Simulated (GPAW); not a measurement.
## Cost against accuracy in the optics of CdTe

Settings are changed, step by step, from a base run on CdTe. The cell comes from an older database entry, whose edges can differ from later determinations, mostly by under a per cent.

Main program and level: GPAW 26.7.0; DFT, PBE, plane-wave PAW (GPAW data sets), scalar-relativistic, RPA, optical limit.

The database entry behind the starting cell differs from later determinations by our own check (an axis about 1.1 % short against later determinations), so it need not match the best structure at ambient conditions.

## (1) The structure

The structure is cubic, space group F-43m (No. 216). The conventional cell has a = 6.410 Å, b = 6.410 Å, c = 6.410 Å, α = 90.00°, β = 90.00°, γ = 90.00°. Nearest to Te lie 4 Cd at 2.78 Å. Nearest to Cd lie 4 Te at 2.78 Å. Farther neighbours and most contacts between anions are not listed.

As a file:

```xyz
2
Lattice="0.0000 3.2050 3.2050 3.2050 0.0000 3.2050 3.2050 3.2050 0.0000" Properties=species:S:1:pos:R:3 pbc="T T T"
Te    4.8075    4.8075    4.8075
Cd    0.0000    0.0000    0.0000
```

## (2) Dielectric function, RPA

Transitions between filled and empty bands, summed over the zone, give the optical response, so mesh, band count and broadening shape it.

The induced potential is part of this response.

Contents of df.py:

```python
from gpaw.response.df import DielectricFunction

df = DielectricFunction('full.gpw', frequencies={'type': 'nonlinear', 'domega0': 0.03, 'omega2': 8},
                        ecut=50,
                        eta=0.15,
                        nbands=40,
                        txt='df.txt')
for direction in ['x']:
    df.get_dielectric_function(xc='RPA', direction=direction, filename=f'df_{direction}.csv')
```

On the command line:

```bash
$ OMP_NUM_THREADS=1 python df.py
```

Numbers of over 12 decimals in the logs are rounded to 6 here.

Output:

```text
Using integrator: PointIntegrator
NonLinearFrequencyDescriptor(from 0.000 to 42.921 eV, 445 points)
Nonperiodic BCs:  [False False False]
Using integrator: PointIntegrator
NonLinearFrequencyDescriptor(from 0.000 to 42.921 eV, 445 points)
Nonperiodic BCs:  [False False False]

Calculating chi0 body with:
    Ground state adapter containing:
    Number of spins: 1
    Number of kpoints: 729
    Number of irreducible kpoints: 35
    Number of completely occupied states: 9
    Number of partially occupied states: 9

    Linear response parametrization:
    q_c: [0.0, 0.0, 0.0]
[...]
Calculating chi0 optical extensions with:
    Ground state adapter containing:
    Number of spins: 1
    Number of kpoints: 729
    Number of irreducible kpoints: 35
    Number of completely occupied states: 9
    Number of partially occupied states: 9

    Linear response parametrization:
    Number of frequency points: 445
    Planewave cutoff: 50.0
    Number of bands: 40
    Number of planewaves: 59
    Broadening (eta): 0.15
Integrating chi0 head and wings.

Symmetries of q_c:
    Direct symmetries (Uq -> q): 24
    Indirect symmetries (TUq -> q): 24
In total 48 allowed symmetries.

35 groups of equivalent kpoints. 95.198903% reduction.

Integral kind: spectral function wings
```

Run time: 7.2 s. Hardware: 1 thread of Intel Xeon Platinum 8488C (Sapphire Rapids), shared host; peak memory 0.3 GiB.

Numbers from this step:

```
electronic dielectric constant ε∞, mean over x, y and z (by symmetry where fewer were run) : 8.626
main peak of Im epsilon, first axis                                                        : 4.418 eV
```

The Im ε, E ∥ x has structure finer than the step of the table below, so its rows give means over 0.5 eV, whole bins alone (the curve runs from 0 to 14.0 eV). Peaks (eV: height): 0.88: 3.11, 1.77: 3.85, 3.43: 7.68, 4.42: 12.2, 5.17: 8.98.

Values under the direct gap are tails of Lorentzian lines. The Im ε, E ∥ x by photon energy; means over each step:

photon energy (eV), Im ε, E ∥ x and a bar:
```
      0.5        0.7 
      1.0        1.9 ####
      1.5        1.7 ###
      2.0        2.7 ######
      2.5        5.7 ###############
      3.0        6.1 ################
      3.5        6.8 ##################
      4.0        6.5 #################
      4.5       10.8 ##############################
      5.0        8.0 ######################
      5.5        7.5 ####################
      6.0        5.5 ##############
      6.5        5.0 #############
      7.0        3.9 ##########
      7.5        3.2 ########
      8.0        2.4 #####
      8.5        1.8 ###
      9.0        1.5 ##
      9.5        1.4 ##
     10.0        1.2 ##
     10.5        0.9 #
     11.0        0.9 #
     11.5        1.0 #
     12.0        0.7 
     12.5        0.7 
     13.0        0.8 
     13.5        0.7
```

## (3) Scissors of 0.4 eV

The gap is opened by hand; the transitions move up and the static response falls.

Changes to df.py since step 2:

```diff
@@ -6,2 +6,3 @@
                         nbands=40,
+                        eshift=0.4,
                         txt='df.txt')
```

On the command line:

```bash
$ OMP_NUM_THREADS=1 python df.py
```

Output:

```text
Using integrator: PointIntegrator
NonLinearFrequencyDescriptor(from 0.000 to 42.921 eV, 445 points)
Nonperiodic BCs:  [False False False]
Using integrator: PointIntegrator
NonLinearFrequencyDescriptor(from 0.000 to 42.921 eV, 445 points)
Nonperiodic BCs:  [False False False]

Calculating chi0 body with:
    Ground state adapter containing:
    Number of spins: 1
    Number of kpoints: 729
    Number of irreducible kpoints: 35
    Number of completely occupied states: 9
    Number of partially occupied states: 9

    Linear response parametrization:
    q_c: [0.0, 0.0, 0.0]
[...]
Calculating chi0 optical extensions with:
    Ground state adapter containing:
    Number of spins: 1
    Number of kpoints: 729
    Number of irreducible kpoints: 35
    Number of completely occupied states: 9
    Number of partially occupied states: 9

    Linear response parametrization:
    Number of frequency points: 445
    Planewave cutoff: 50.0
    Number of bands: 40
    Number of planewaves: 59
    Broadening (eta): 0.15
Integrating chi0 head and wings.

Symmetries of q_c:
    Direct symmetries (Uq -> q): 24
    Indirect symmetries (TUq -> q): 24
In total 48 allowed symmetries.

35 groups of equivalent kpoints. 95.198903% reduction.

Integral kind: spectral function wings
```

Elapsed: 7.2 s, on 1 thread; peak memory 0.3 GiB.

Numbers from this step:

| Item | Value |
| --- | --- |
| electronic dielectric constant ε∞, mean over x, y and z (by symmetry where fewer were run) | 7.712 |
| main peak of Im epsilon, first axis | 4.813 eV |

The runs together. Im ε against photon energy; read off at these points:

| photon energy (eV) | base run | scissors of 0.4 eV |
| --- | --- | --- |
| 0.000 | 0 | 0 |
| 0.250 | 0.158 | 0.0640 |
| 0.500 | 0.484 | 0.150 |
| 0.750 | 1.96 | 0.313 |
| 1.000 | 1.98 | 0.847 |
| 1.250 | 0.868 | 3.07 |
| 1.500 | 1.29 | 1.25 |
| 1.750 | 3.76 | 0.920 |
| 2.000 | 2.08 | 2.05 |
| 2.250 | 3.66 | 3.22 |
| 2.500 | 6.03 | 2.19 |
| 2.624 | 6.32 | 3.27 |
| 2.750 | 5.47 | 5.41 |
| 3.000 | 6.01 | 6.25 |
| 3.250 | 7.10 | 5.20 |
| 3.426 | 7.68 | 6.10 |
| 3.500 | 7.41 | 6.52 |
| 3.750 | 6.01 | 7.29 |
| 4.000 | 5.53 | 6.21 |
| 4.250 | 9.78 | 5.83 |
| 4.425 | 12.2 | 5.68 |
| 4.500 | 11.8 | 6.79 |
| 4.750 | 7.93 | 11.8 |
| 4.793 | 7.51 | 12.2 |
| 5.000 | 7.80 | 10.6 |
| 5.173 | 8.98 | 7.71 |
| 5.250 | 8.90 | 7.32 |
| 5.500 | 7.96 | 8.65 |
| 5.750 | 5.32 | 8.78 |
| 6.000 | 5.45 | 6.61 |
| 6.250 | 5.51 | 5.46 |
| 6.500 | 4.81 | 5.63 |
| 6.750 | 4.84 | 5.45 |
| 7.000 | 3.74 | 4.70 |
| 7.250 | 3.08 | 4.60 |
| 7.500 | 3.53 | 3.40 |
| 7.750 | 2.64 | 3.22 |
| 8.000 | 2.43 | 3.34 |
| 8.250 | 2.11 | 2.46 |
| 8.500 | 1.79 | 2.31 |
| 8.750 | 1.46 | 2.02 |
| 9.000 | 1.55 | 1.70 |
| 9.250 | 1.49 | 1.48 |
| 9.500 | 1.32 | 1.49 |
| 9.750 | 1.25 | 1.49 |
| 10.000 | 1.36 | 1.31 |
| 10.250 | 0.940 | 1.28 |
| 10.500 | 0.907 | 1.22 |
| 10.750 | 0.869 | 0.893 |
| 11.000 | 0.956 | 0.906 |
| 11.250 | 0.932 | 0.934 |
| 11.500 | 1.06 | 0.920 |
| 11.750 | 0.895 | 0.993 |
| 12.000 | 0.748 | 1.03 |
| 12.250 | 0.606 | 0.838 |
| 12.500 | 0.663 | 0.675 |
| 12.750 | 0.710 | 0.630 |
| 13.000 | 0.770 | 0.685 |
| 13.250 | 0.750 | 0.741 |
| 13.500 | 0.667 | 0.782 |
| 13.750 | 0.612 | 0.716 |

ε∞ goes from 8.63 to 7.71 and the main peak goes from 4.42 to 4.81 eV, at about the same cost.

## (4) Scissors of 0.8 eV

A scissors shift moves all empty bands up rigidly, as a cheap stand-in for the quasiparticle correction.

Changes to df.py since step 3:

```diff
@@ -6,3 +6,3 @@
                         nbands=40,
-                        eshift=0.4,
+                        eshift=0.8,
                         txt='df.txt')
```

On the command line:

```bash
$ OMP_NUM_THREADS=1 python df.py
```

Output:

```text
Using integrator: PointIntegrator
NonLinearFrequencyDescriptor(from 0.000 to 42.921 eV, 445 points)
Nonperiodic BCs:  [False False False]
Using integrator: PointIntegrator
NonLinearFrequencyDescriptor(from 0.000 to 42.921 eV, 445 points)
Nonperiodic BCs:  [False False False]

Calculating chi0 body with:
    Ground state adapter containing:
    Number of spins: 1
    Number of kpoints: 729
    Number of irreducible kpoints: 35
    Number of completely occupied states: 9
    Number of partially occupied states: 9

    Linear response parametrization:
    q_c: [0.0, 0.0, 0.0]
[...]
Calculating chi0 optical extensions with:
    Ground state adapter containing:
    Number of spins: 1
    Number of kpoints: 729
    Number of irreducible kpoints: 35
    Number of completely occupied states: 9
    Number of partially occupied states: 9

    Linear response parametrization:
    Number of frequency points: 445
    Planewave cutoff: 50.0
    Number of bands: 40
    Number of planewaves: 59
    Broadening (eta): 0.15
Integrating chi0 head and wings.

Symmetries of q_c:
    Direct symmetries (Uq -> q): 24
    Indirect symmetries (TUq -> q): 24
In total 48 allowed symmetries.

35 groups of equivalent kpoints. 95.198903% reduction.

Integral kind: spectral function wings
```

The job ended after 7.3 s (1 thread; peak memory 0.3 GiB).

Numbers from this step:

* electronic dielectric constant ε∞, mean over x, y and z (by symmetry where fewer were run): 7.059
* main peak of Im epsilon, first axis: 5.220 eV

The Im ε has structure finer than the step of the table below, so its rows give means over 0.5 eV, whole bins alone (the curve runs from 0 to 14.0 eV). Peaks (eV: height): base run 0.88: 3.11, 1.77: 3.85, 3.43: 7.68, 4.42: 12.2, 5.17: 8.98; scissors of 0.8 eV 1.66: 3.15, 2.59: 3.82, 4.24: 7.73, 5.22: 12.3, 5.97: 9.04.

The runs together. The Im ε by photon energy; means over each step:

| photon energy (eV) | base run | scissors of 0.8 eV |
| --- | --- | --- |
| 0.5 | 0.656 | 0.0795 |
| 1.0 | 1.93 | 0.253 |
| 1.5 | 1.70 | 1.71 |
| 2.0 | 2.72 | 1.25 |
| 2.5 | 5.73 | 2.62 |
| 3.0 | 6.06 | 3.58 |
| 3.5 | 6.83 | 5.82 |
| 4.0 | 6.54 | 6.88 |
| 4.5 | 10.8 | 6.25 |
| 5.0 | 8.04 | 8.86 |
| 5.5 | 7.48 | 9.24 |
| 6.0 | 5.47 | 8.60 |
| 6.5 | 5.02 | 6.21 |
| 7.0 | 3.87 | 5.50 |
| 7.5 | 3.22 | 4.73 |
| 8.0 | 2.37 | 3.40 |
| 8.5 | 1.80 | 2.97 |
| 9.0 | 1.49 | 2.21 |
| 9.5 | 1.36 | 1.62 |
| 10.0 | 1.23 | 1.50 |
| 10.5 | 0.894 | 1.32 |
| 11.0 | 0.925 | 1.09 |
| 11.5 | 0.995 | 0.919 |
| 12.0 | 0.741 | 0.967 |
| 12.5 | 0.660 | 0.951 |
| 13.0 | 0.756 | 0.669 |
| 13.5 | 0.675 | 0.714 |

ε∞ goes from 8.63 to 7.06 and the main peak goes from 4.42 to 5.22 eV, at about the same cost.

## (5) Scissors of 1.2 eV

Changes to df.py since step 4:

```diff
@@ -6,3 +6,3 @@
                         nbands=40,
-                        eshift=0.8,
+                        eshift=1.2,
                         txt='df.txt')
```

On the command line:

```bash
$ OMP_NUM_THREADS=1 python df.py
```

Output:

```text
Using integrator: PointIntegrator
NonLinearFrequencyDescriptor(from 0.000 to 42.921 eV, 445 points)
Nonperiodic BCs:  [False False False]
Using integrator: PointIntegrator
NonLinearFrequencyDescriptor(from 0.000 to 42.921 eV, 445 points)
Nonperiodic BCs:  [False False False]

Calculating chi0 body with:
    Ground state adapter containing:
    Number of spins: 1
    Number of kpoints: 729
    Number of irreducible kpoints: 35
    Number of completely occupied states: 9
    Number of partially occupied states: 9

    Linear response parametrization:
    q_c: [0.0, 0.0, 0.0]
[...]
Calculating chi0 optical extensions with:
    Ground state adapter containing:
    Number of spins: 1
    Number of kpoints: 729
    Number of irreducible kpoints: 35
    Number of completely occupied states: 9
    Number of partially occupied states: 9

    Linear response parametrization:
    Number of frequency points: 445
    Planewave cutoff: 50.0
    Number of bands: 40
    Number of planewaves: 59
    Broadening (eta): 0.15
Integrating chi0 head and wings.

Symmetries of q_c:
    Direct symmetries (Uq -> q): 24
    Indirect symmetries (TUq -> q): 24
In total 48 allowed symmetries.

35 groups of equivalent kpoints. 95.198903% reduction.

Integral kind: spectral function wings
```

Elapsed: 7.2 s, on 1 thread; peak memory 0.3 GiB.

Read-outs, printed or worked out from the files:

| Item | Value |
| --- | --- |
| electronic dielectric constant ε∞, mean over x, y and z (by symmetry where fewer were run) | 6.552 |
| main peak of Im epsilon, first axis | 5.621 eV |

The Im ε has structure finer than the step of the table below, so its rows give means over 0.5 eV, whole bins alone (the curve runs from 0 to 14.0 eV). Peaks (eV: height): base run 0.88: 3.11, 1.77: 3.85, 3.43: 7.68, 4.42: 12.2, 5.17: 8.98; scissors of 1.2 eV 2.06: 3.15, 2.98: 3.85, 4.65: 7.73, 5.61: 12.3, 6.39: 9.07.

The runs together. Im ε against photon energy; means over each step:

| photon energy (eV) | base run | scissors of 1.2 eV |
| --- | --- | --- |
| 0.5 | 0.656 | 0.0492 |
| 1.0 | 1.93 | 0.124 |
| 1.5 | 1.70 | 0.354 |
| 2.0 | 2.72 | 2.02 |
| 2.5 | 5.73 | 1.12 |
| 3.0 | 6.06 | 2.79 |
| 3.5 | 6.83 | 4.39 |
| 4.0 | 6.54 | 5.82 |
| 4.5 | 10.8 | 7.16 |
| 5.0 | 8.04 | 5.91 |
| 5.5 | 7.48 | 10.1 |
| 6.0 | 5.47 | 8.47 |
| 6.5 | 5.02 | 8.63 |
| 7.0 | 3.87 | 5.75 |
| 7.5 | 3.22 | 5.40 |
| 8.0 | 2.37 | 4.54 |
| 8.5 | 1.80 | 3.36 |
| 9.0 | 1.49 | 2.77 |
| 9.5 | 1.36 | 2.10 |
| 10.0 | 1.23 | 1.58 |
| 10.5 | 0.894 | 1.47 |
| 11.0 | 0.925 | 1.33 |
| 11.5 | 0.995 | 1.01 |
| 12.0 | 0.741 | 0.935 |
| 12.5 | 0.660 | 0.995 |
| 13.0 | 0.756 | 0.896 |
| 13.5 | 0.675 | 0.657 |

ε∞ goes from 8.63 to 6.55 and the main peak goes from 4.42 to 5.62 eV, at about the same cost.

## (6) Scissors of 1.6 eV

Changes to df.py since step 5:

```diff
@@ -6,3 +6,3 @@
                         nbands=40,
-                        eshift=1.2,
+                        eshift=1.6,
                         txt='df.txt')
```

On the command line:

```bash
$ OMP_NUM_THREADS=1 python df.py
```

Output:

```text
Using integrator: PointIntegrator
NonLinearFrequencyDescriptor(from 0.000 to 42.921 eV, 445 points)
Nonperiodic BCs:  [False False False]
Using integrator: PointIntegrator
NonLinearFrequencyDescriptor(from 0.000 to 42.921 eV, 445 points)
Nonperiodic BCs:  [False False False]

Calculating chi0 body with:
    Ground state adapter containing:
    Number of spins: 1
    Number of kpoints: 729
    Number of irreducible kpoints: 35
    Number of completely occupied states: 9
    Number of partially occupied states: 9

    Linear response parametrization:
    q_c: [0.0, 0.0, 0.0]
[...]
Calculating chi0 optical extensions with:
    Ground state adapter containing:
    Number of spins: 1
    Number of kpoints: 729
    Number of irreducible kpoints: 35
    Number of completely occupied states: 9
    Number of partially occupied states: 9

    Linear response parametrization:
    Number of frequency points: 445
    Planewave cutoff: 50.0
    Number of bands: 40
    Number of planewaves: 59
    Broadening (eta): 0.15
Integrating chi0 head and wings.

Symmetries of q_c:
    Direct symmetries (Uq -> q): 24
    Indirect symmetries (TUq -> q): 24
In total 48 allowed symmetries.

35 groups of equivalent kpoints. 95.198903% reduction.

Integral kind: spectral function wings
```

Elapsed: 7.1 s, on 1 thread; peak memory 0.3 GiB.

This step gave:

| Property | Result |
| --- | --- |
| electronic dielectric constant ε∞, mean over x, y and z (by symmetry where fewer were run) | 6.141 |
| main peak of Im epsilon, first axis | 6.021 eV |

(Continued in part 2 of 2.)

[Machine, clock and banner lines and Python warnings are left out of the logs.]

[Logs are printed without paths, hosts, clocks, repeated set-up lines and the standing remarks that a program may print on its own settings, such as how far it seeks lower states.]

[Hosts, paths, dates, database ids (printed as entryN), source tags and the programs' standing remarks are cut or masked in the printed files.]
